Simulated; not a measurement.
## Magnetic state of EuSe from several starts

A self-consistent run ends on one state, which hangs on the start. Several orders of EuSe are therefore started and their energies compared.

Main program and level: unnamed code; PBEsol with U = 6 eV on Eu f; plane-wave spin-polarised DFT, collinear, default PAW files, self-consistent single point.

This is a report of a sequence of runs, with most program output left out.

### 1. The structure

Symmetry: Fm-3m, No. 225, cubic system. Conventional cell: a = 6.191 Å, b = 6.191 Å, c = 6.191 Å, α = 90.00°, β = 90.00°, γ = 90.00°. Eu has 6 Se at 3.10 Å nearest. Nearest to Se lie 6 Eu at 3.10 Å. Farther neighbours and most contacts between anions are not listed.

### 2. Start 1: ferro +

The density is converged from the given moments; the state reached depends on that start.

All moments start parallel, the simplest order.

The input, input.yaml:

```yaml
crystal:
  lattice:
    - [0.0, 3.0955, 3.0955]
    - [3.0955, 0.0, 3.0955]
    - [3.0955, 3.0955, 0.0]
  atoms:
    - { symbol: Eu, position: [0.0, 0.0, 0.0], spin: 7.0 }
    - { symbol: Se, position: [0.5, 0.5, 0.5] }
magnetization:
  spin_polarized: true
kpoints:
  mp_grid: { grid: [8, 8, 8] }
hamiltonian:
  xc: pbesol
  hubbard:
    sites: [{ species: Eu, l: f, u_eff: 6.0 }]
    projectors: ortho-atomic
scf:
  occupations: { method: fermi_dirac, width: 0.05 }
checkpoint:
  write: ground.run
  compress: false
  write_wavefunctions: false
  write_every: 100000
```

Started as:

```sh
$ dft run input.yaml --threads 4 --pin off --max-ram 8192MiB --backend cpu --events-out ev --progress --plain --runs-dir out
```

Wall time 3.5 s (4 threads of Intel Xeon Platinum 8488C (Sapphire Rapids), shared host); peak memory 0.48 GiB; 8.8 s of CPU time.

Site moment by atom:

```csv
atom,site moment (μB)
Eu1,6.90
Se2,-0.06
```

The run ends ferromagnetic, with moments up to 6.90 μB.

### 3. Start 2: antiferro q=(0,1/2,1/2) +−

Wavevectors q are in fractions of the reciprocal vectors of the first cell as typed.

Now an order with opposed moments, at the same cutoff and smearing.

This order needs a doubled cell of 4 atoms.

input.yaml, the sections that differ from step 2:

```yaml
crystal:
  lattice:
    - [0.0, 3.0955, 3.0955]
    - [6.191, 0.0, 6.191]
    - [6.191, 3.0955, 3.0955]
  atoms:
    - { symbol: Eu, position: [0.0, 0.0, 0.0], spin: 7.0 }
    - { symbol: Eu, position: [0.0, 0.5, 0.0], spin: -7.0 }
    - { symbol: Se, position: [0.5, 0.0, 0.5] }
    - { symbol: Se, position: [0.5, 0.5, 0.5] }
kpoints:
  mp_grid: { grid: [8, 4, 8] }
# magnetization, hamiltonian, scf, checkpoint: as in step 2
```

The job ended after 13 s (4 threads; peak memory 0.84 GiB; 46 s of CPU time).

Site moment by atom:

```csv
atom,site moment (μB)
Eu1,6.90
Eu2,-6.90
Se3,0.02
Se4,-0.02
```

The run ends antiferromagnetic, with moments up to 6.90 μB, 2.52 meV an atom above the first run in free energy.

### 4. Start 3: antiferro q=(0,0,1/2) +−

This order needs a doubled cell of 4 atoms.

This run holds the same structure in another cell (b 8.755 → 4.378 Å, c 7.582 → 8.755 Å, α 30.0 → 60.0°, β 54.7 → 60.0°).

input.yaml, the sections that differ from step 3:

```yaml
crystal:
  lattice:
    - [0.0, 3.0955, 3.0955]
    - [3.0955, 0.0, 3.0955]
    - [6.191, 6.191, 0.0]
  atoms:
    - { symbol: Eu, position: [0.0, 0.0, 0.0], spin: 7.0 }
    - { symbol: Eu, position: [0.0, 0.0, 0.5], spin: -7.0 }
    - { symbol: Se, position: [0.5, 0.5, 0.25] }
    - { symbol: Se, position: [0.5, 0.5, 0.75] }
kpoints:
  mp_grid: { grid: [8, 8, 4] }
# magnetization, hamiltonian, scf, checkpoint: as in step 3
```

Wall time 11 s (4 threads); peak memory 0.76 GiB; 41 s of CPU time.

Site moment by atom:

```csv
atom,site moment (μB)
Eu1,6.90
Eu2,-6.90
Se3,0.00
Se4,0.00
```

The run ends antiferromagnetic, with moments up to 6.90 μB, 0.650 meV an atom above the first run in free energy.

### 5. Energies of the orders

Lowest of the starts tried; no proof of the ground state. Ranking, by row:

```csv
typed order,final state,order kept,energy over the lowest (meV an atom),energy (meV a magnetic atom),largest moment (μB),net moment (μB a cell),atoms
ferro +,ferromagnetic,yes,0,0,6.899,7,2
"antiferro q=(0,0,1/2) +-",antiferromagnetic,yes,0.65,1.301,6.904,0,4
"antiferro q=(0,1/2,1/2) +-",antiferromagnetic,yes,2.517,5.035,6.895,0,4
```

### 6. Check by the couplings

Couplings from a run on the lowest state (constrained moments), the nearest shells, then any above a tenth of the largest J:

```csv
pair,distance (Å),mean J (meV),range within the shell (meV)
Eu–Eu,4.38,0.326,0
Eu–Eu,6.19,-0.179,0
Eu–Eu,7.58,5.3e-4,0
Eu–Eu,8.76,0.00524,0
Eu–Eu,9.79,-3.2e-4,0
```

With E = −Σ J e·e over ordered pairs, summed pair by pair out to 10.72 Å, the orders cost (meV a magnetic atom):

```csv
typed order,self-consistent,from the couplings
ferro +,0.0,0.0
"antiferro q=(0,0,1/2) +-",1.3,1.8
"antiferro q=(0,1/2,1/2) +-",5.0,5.2
```

### 7. What came out

| Quantity | Value |
| --- | --- |
| lowest state found | ferromagnetic (typed ferro +) |
| largest site moment in that state | 6.90 μB |
| net moment a cell in that state | 7 μB |
| next state | antiferromagnetic, 1.30 meV a magnetic atom higher |

Of the runs that finished, the ferromagnetic state from the start «ferro +» lies lowest, with moments up to 6.90 μB, 1.3 meV a magnetic atom below the next, an antiferromagnetic state. The two lowest states lie so close that the mesh, the functional or spin–orbit coupling could swap them. The moments on Eu change by no more than 1 % between the orders, so they keep their size. The couplings rank the orders as the self-consistent runs do; the largest miss is 0.468 meV, on an order at 1.30 meV.

Caveats: Only 3 distinct collinear end states were compared; further patterns, canted and longer-period orders are not in the ranking. The cell is a database entry; whether it is the phase that this substance takes at low temperature was not checked, so the results belong to this structure alone. The 4f shell is half filled, so it carries no orbital moment to first order.

[Logs and program files are shortened in this print: banners, set-up blocks, solver, clock and traceback lines can be left out without a mark of their own.]

[Logs are printed without paths, hosts, clocks, repeated set-up lines and the standing remarks that a program may print on its own settings, such as how far it seeks lower states.]

[Hosts, paths, dates, database ids (printed as entryN), source tags and the programs' standing remarks are cut or masked in the printed files.]

[Where a cell is said to come from a database of computed structures, the database is the Materials Project.]
